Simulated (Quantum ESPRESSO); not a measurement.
# Band extrema and thermoelectric coefficients of SnO2, part 4 of 8

Aim: where do the bands of SnO2 have their extrema, how heavy are electrons and holes, and what Seebeck coefficient follows?

Quantum ESPRESSO 7.5; DFT PBEsol, scalar-relativistic, plane waves, GBRV ultrasoft pseudopotentials.

So far, gap on the ground-state mesh (eV): step 2 (a first look on a coarse mesh) 0.507; step 3 (relaxing the structure) 0.917. The relaxed cell has a = 5.100 Å (conventional setting).

## Step 5: Band mesh and path

Transport needs the bands over the whole zone. They are solved at fixed density on 8×8×8 points, with empty bands.

nscf.in reads:

```
&CONTROL
  verbosity = 'high'
  calculation = 'nscf'
  prefix      = 'x'
  outdir      = './tmp'
  pseudo_dir  = './pseudo'
/
&SYSTEM
  nbnd = 70
  ibrav       = 0
  nat         = 12
  ntyp        = 2
  ecutwfc     = 45.0
  ecutrho     = 270.0
  occupations = 'fixed'
/
&ELECTRONS
  diago_full_acc = .true.
  diago_thr_init = 1.0d-9
  conv_thr         = 1.0d-12
  mixing_beta      = 0.7
  electron_maxstep = 100
/
ATOMIC_SPECIES
 Sn    118.7100  Sn.upf
 O      15.9990  O.upf
CELL_PARAMETERS angstrom
     5.100342929    0.000000000    0.000000000
     0.000000000    5.100342929    0.000000000
     0.000000000    0.000000000    5.100342929
ATOMIC_POSITIONS crystal
 Sn     0.000000000   0.500000000   0.500000000
 Sn     0.500000000   0.500000000   0.000000000
 Sn     0.500000000   0.000000000   0.500000000
 Sn     0.000000000   0.000000000   0.000000000
 O      0.339738287   0.160261713   0.839738287
 O      0.160261713   0.839738287   0.339738287
 O      0.839738287   0.339738287   0.160261713
 O      0.660261713   0.660261713   0.660261713
 O      0.339738287   0.339738287   0.339738287
 O      0.160261713   0.660261713   0.839738287
 O      0.839738287   0.160261713   0.660261713
 O      0.660261713   0.839738287   0.160261713
K_POINTS automatic
 8 8 8 0 0 0
```

Command:

```console
OMP_NUM_THREADS=1 mpirun -n 8 pw.x -nk 8 -in nscf.in > nscf.out
```

What it wrote:

```text
[banner, memory and clock lines left out]
Program PWSCF v.7.5

     Atomic positions and unit cell read from directory:
     ./tmp/x.save/

     Message from routine setup:
     using ibrav=0 with symmetry is DISCOURAGED, use correct ibrav instead

     G-vector sticks info

     bravais-lattice index     =            0
     lattice parameter (alat)  =       9.6383  a.u.
     unit-cell volume          =     895.3539 (a.u.)^3
     number of atoms/cell      =           12
     number of atomic types    =            2
     number of electrons       =       104.00
     number of Kohn-Sham states=           70
     kinetic-energy cutoff     =      45.0000  Ry
     charge density cutoff     =     270.0000  Ry
     Exchange-correlation= SLA  PW   PSX  PSC
                           (   1   4  10   8   0   0   0)

     celldm(1)=   9.638251  celldm(2)=   0.000000  celldm(3)=   0.000000
     celldm(4)=   0.000000  celldm(5)=   0.000000  celldm(6)=   0.000000

     crystal axes: (cart. coord. in units of alat)
               a(1) = (   1.000000   0.000000   0.000000 )
               a(2) = (   0.000000   1.000000   0.000000 )
               a(3) = (   0.000000   0.000000   1.000000 )

     reciprocal axes: (cart. coord. in units 2 pi/alat)
               b(1) = (  1.000000  0.000000  0.000000 )
               b(2) = (  0.000000  1.000000  0.000000 )
               b(3) = (  0.000000  0.000000  1.000000 )

     PseudoPot. # 1 for Sn read from file:
     ./pseudo/Sn.upf
     Pseudo is Ultrasoft + core correction, Zval = 14.0
     Using radial grid of  891 points,  6 beta functions with:
                l(1) =   0
                l(2) =   0
                l(3) =   1
                l(4) =   1
                l(5) =   2
                l(6) =   2
     Q(r) pseudized with  8 coefficients,  rinner =    1.350   1.350   1.350
                                                       1.350   1.350

     PseudoPot. # 2 for O  read from file:
     ./pseudo/O.upf
     Pseudo is Ultrasoft + core correction, Zval =  6.0
     Using radial grid of  737 points,  5 beta functions with:
                l(1) =   0
                l(2) =   0
                l(3) =   1
                l(4) =   1
                l(5) =   2
     Q(r) pseudized with  8 coefficients,  rinner =    0.900   0.900   0.900
                                                       0.900   0.900

     atomic species   valence    mass     pseudopotential
     Sn               14.00   118.71000     Sn( 1.00)
     O                 6.00    15.99900     O ( 1.00)

     24 Sym. Ops., with inversion, found (18 have fractional translation)

   Cartesian axes

     site n.     atom                  positions (alat units)
         1        Sn     tau(   1) = (   0.0000000   0.5000000   0.5000000  )
         2        Sn     tau(   2) = (   0.5000000   0.5000000   0.0000000  )
         3        Sn     tau(   3) = (   0.5000000   0.0000000   0.5000000  )
         4        Sn     tau(   4) = (   0.0000000   0.0000000   0.0000000  )
         5        O      tau(   5) = (   0.3397383   0.1602617   0.8397383  )
         6        O      tau(   6) = (   0.1602617   0.8397383   0.3397383  )
         7        O      tau(   7) = (   0.8397383   0.3397383   0.1602617  )
         8        O      tau(   8) = (   0.6602617   0.6602617   0.6602617  )
         9        O      tau(   9) = (   0.3397383   0.3397383   0.3397383  )
        10        O      tau(  10) = (   0.1602617   0.6602617   0.8397383  )
        11        O      tau(  11) = (   0.8397383   0.1602617   0.6602617  )
        12        O      tau(  12) = (   0.6602617   0.8397383   0.1602617  )

   Crystallographic axes

     site n.     atom                  positions (cryst. coord.)
         1        Sn     tau(   1) = (  0.0000000  0.5000000  0.5000000  )
         2        Sn     tau(   2) = (  0.5000000  0.5000000  0.0000000  )
         3        Sn     tau(   3) = (  0.5000000  0.0000000  0.5000000  )
         4        Sn     tau(   4) = (  0.0000000  0.0000000  0.0000000  )
         5        O      tau(   5) = (  0.3397383  0.1602617  0.8397383  )
         6        O      tau(   6) = (  0.1602617  0.8397383  0.3397383  )
         7        O      tau(   7) = (  0.8397383  0.3397383  0.1602617  )
         8        O      tau(   8) = (  0.6602617  0.6602617  0.6602617  )
         9        O      tau(   9) = (  0.3397383  0.3397383  0.3397383  )
        10        O      tau(  10) = (  0.1602617  0.6602617  0.8397383  )
        11        O      tau(  11) = (  0.8397383  0.1602617  0.6602617  )
        12        O      tau(  12) = (  0.6602617  0.8397383  0.1602617  )

     number of k points=    45
                       cart. coord. in units 2pi/alat
        k(    1) = (   0.0000000   0.0000000   0.0000000), wk =   0.0039062
        k(    2) = (   0.0000000   0.0000000   0.1250000), wk =   0.0234375
        k(    3) = (   0.0000000   0.0000000   0.2500000), wk =   0.0234375
        k(    4) = (   0.0000000   0.0000000   0.3750000), wk =   0.0234375
        k(    5) = (   0.0000000   0.0000000  -0.5000000), wk =   0.0117188
        k(    6) = (   0.0000000   0.1250000   0.1250000), wk =   0.0468750
        [...]

                       cryst. coord.
        k(    1) = (   0.0000000   0.0000000   0.0000000), wk =   0.0039062
        k(    2) = (   0.0000000   0.0000000   0.1250000), wk =   0.0234375
        k(    3) = (   0.0000000   0.0000000   0.2500000), wk =   0.0234375
        k(    4) = (   0.0000000   0.0000000   0.3750000), wk =   0.0234375
        k(    5) = (   0.0000000   0.0000000  -0.5000000), wk =   0.0117188
        k(    6) = (   0.0000000   0.1250000   0.1250000), wk =   0.0468750
        [...]

     Dense  grid:    67283 G-vectors     FFT dimensions: (  54,  54,  54)

     Smooth grid:    36377 G-vectors     FFT dimensions: (  48,  48,  48)

     Dynamical RAM for                 wfc:       4.87 MB

     Dynamical RAM for     wfc (w. buffer):       4.87 MB

     Dynamical RAM for           str. fact:       2.05 MB

     Dynamical RAM for           local pot:       0.00 MB

     Dynamical RAM for          nlocal pot:      12.26 MB

     Dynamical RAM for                qrad:       2.64 MB

     Dynamical RAM for          rho,v,vnew:       6.68 MB

     Dynamical RAM for           G-vectors:       4.13 MB

     Dynamical RAM for          h,s,v(r/c):       0.90 MB

     Dynamical RAM for          <psi|beta>:       0.19 MB

     Dynamical RAM for                 psi:       9.75 MB

     Dynamical RAM for                hpsi:       9.75 MB

     Dynamical RAM for                spsi:       9.75 MB

     Dynamical RAM for      wfcinit/wfcrot:       9.86 MB

     Dynamical RAM for           addusdens:      25.79 MB

     Check: negative core charge=   -0.000003

     The potential is recalculated from file :
     ./tmp/x.save/charge-density

     Starting wfcs are   68 randomized atomic wfcs +    2 random wfcs

     Band Structure Calculation
     Davidson diagonalization with overlap

     Computing kpt #:     1  of     6 on this pool

     Computing kpt #:     2  of     6 on this pool

     Computing kpt #:     3  of     6 on this pool

     Computing kpt #:     4  of     6 on this pool

     Computing kpt #:     5  of     6 on this pool

     Computing kpt #:     6  of     6 on this pool

     ethr =  1.00E-09,  avg # of iterations = 38.9

     End of band structure calculation

          k = 0.0000 0.0000 0.0000 (  4553 PWs)   bands (ev):

   -10.1538 -10.1538 -10.1538  -9.3482  -9.3482  -9.3482  -9.2863  -9.2863
    -9.2556  -9.2119  -9.2119  -9.2119  -9.1432  -9.1432  -9.1432  -9.0626
    -9.0626  -9.0626  -9.0614  -9.0614  -8.2162  -6.4695  -6.4695  -6.4695
    -5.3979  -4.5172  -4.5172  -4.5172   3.4349   3.4349   3.4349   5.2887
     5.2887   5.2887   5.6990   5.6990   8.0272   8.0272   8.0272   8.5012
     8.5012   8.5012   8.8444   9.5831   9.5831   9.5831   9.9533   9.9533
    10.3611  10.5931  10.5931  10.5931  11.5879  16.7879  16.7879  16.7879
    18.2336  18.2336  18.2336  19.3411  19.3411  19.3411  19.6601  22.2512
    22.2512  23.1609  23.1609  23.1609  23.6920  23.6920

          k = 0.0000 0.0000 0.1250 (  4569 PWs)   bands (ev):

   -10.1347 -10.1332 -10.1296  -9.3723  -9.3633  -9.3445  -9.3295  -9.2863
    -9.2492  -9.2177  -9.2091  -9.2090  -9.1567  -9.1507  -9.1440  -9.0726
    -9.0671  -9.0660  -9.0637  -9.0632  -8.1737  -6.5685  -6.3948  -6.3772
    -5.3864  -4.5749  -4.5543  -4.5320   3.3160   3.3631   3.5733   5.3136
     5.3437   5.4357   5.6718   5.9233   7.8674   7.8765   8.1450   8.2068
     8.5797   8.6461   8.7184   9.5866   9.6312   9.6904   9.7115   9.9298
    10.3440  10.4282  10.5732  10.6046  12.0774  16.4969  16.5692  16.7007
    18.3150  18.3841  18.5346  19.2991  19.3422  19.5099  19.6533  21.9789
    22.2710  23.2091  23.2268  23.3567  23.4670  23.5514

          k = 0.0000 0.0000 0.2500 (  4581 PWs)   bands (ev):

[...]
22.3886  23.0561  23.1587  23.2473  23.4460  23.6587

          k = 0.0000 0.0000 0.3750 (  4564 PWs)   bands (ev):

[...]
22.6253  22.6498  22.6503  23.1635  23.8348  23.9231

     [... levels at further points cut ...]
          k =-0.2500-0.5000 0.3750 (  4562 PWs)   bands (ev):

    -9.9777  -9.9777  -9.8914  -9.8914  -9.4721  -9.4721  -9.3324  -9.3324
    -9.2324  -9.2324  -9.2170  -9.2170  -9.1234  -9.1234  -9.1078  -9.1078
    -9.1009  -9.1009  -9.0873  -9.0873  -6.8634  -6.8634  -6.2503  -6.2503
    -5.3763  -5.3763  -5.0160  -5.0160   3.8805   3.8805   4.4438   4.4438
     6.4676   6.4676   6.5880   6.5880   6.9476   6.9476   7.5446   7.5446
     8.4079   8.4079   8.9812   8.9812   9.4398   9.4398   9.6544   9.6544
    10.1624  10.1624  10.2508  10.2508  15.5249  15.5249  15.8333  15.8333
    18.3225  18.3225  18.6037  18.6037  21.1590  21.1590  21.7840  21.7840
    22.1754  22.1754  22.6232  22.6232  23.5033  23.5033

     highest occupied, lowest unoccupied level (ev):    10.6769   11.5879

     XML data file, pseudopotentials, collected wavefunctions
```

The job ended after 35 s (8 MPI ranks of Arm Neoverse V2, shared host; peak memory 0.11 GiB; 4.6 min of CPU time).

This step gave:

```yaml
gap_on_the_band_mesh: 0.9111 eV
```

[end of part 4 of 8]

[Launcher and loader lines and one remark on files are left out of these logs.]

[Logs are printed without paths, hosts, clocks, repeated set-up lines and the standing remarks that a program may print on its own settings, such as how far it seeks lower states.]

[Hosts, paths, dates, database ids (printed as entryN), source tags and the programs' standing remarks are cut or masked in the printed files.]
